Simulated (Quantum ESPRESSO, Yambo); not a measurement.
Two runs on TiO2 (Rutile).

```
Ti O
1.0
     4.59220    0.00000    0.00000
     0.00000    4.59220    0.00000
     0.00000    0.00000    2.95740
Ti O
2 4
Direct
  0.00000 0.00000 0.00000
  0.50000 0.50000 0.50000
  0.30496 0.30496 0.00000
  0.19504 0.80496 0.50000
  0.69504 0.69504 0.00000
  0.80496 0.19504 0.50000
```

The cell and positions come from the Crystallography Open Database and are kept as given unless a step says otherwise.

The first (Yambo, G0W0 on PBE, norm-conserving files, 4×4×6 mesh, 130 bands, screening to 136.1 eV, Godby-Needs plasmon pole) moved the gap on the mesh from 1.92 eV to 3.37 eV.

Question: What gap does the second give (Yambo, one-shot COHSEX on PBE, norm-conserving files, 4×4×6 mesh, 130 bands, screening to 136.1 eV, static)?

3.69 eV, that is +0.32 eV from the first. The static limit lacks the factor Z and usually overshoots.

In the one-shot COHSEX run levels were corrected at 1 k point alone, so a gap called «on the mesh» is the least over those, and an edge elsewhere would be missed.

Wall times in the study that this comes from, which may hold more runs than are used here (PBE, TiO2, 6 atoms, cutoff 76 Ry), all on 4 MPI ranks of Arm Neoverse V2, shared host:

| program | run | k-mesh | bands | wall time |
| --- | --- | --- | --- | --- |
| Quantum ESPRESSO's pw.x | SCF | 4×4×8 | – | 29 s |
| Quantum ESPRESSO's pw.x | states at fixed density | 4×4×6 | 284 | 94 s |

Each time is that of one step. Some steps read the files of earlier runs, which need not all be listed here.

[Paths, hosts, dates, memory and timing lines, banners, echoed tables and standing remarks are left out of the program output.]

[Logs are printed without paths, hosts, clocks, repeated set-up lines and the standing remarks that a program may print on its own settings, such as how far it seeks lower states.]

[Runs of the session that timed out or met a known fault of the program may be left out.]

[Hosts, paths, dates, database ids (printed as entryN), source tags and the programs' standing remarks are cut or masked in the printed files.]

[This study's Quantum ESPRESSO runs used version 7.5.]
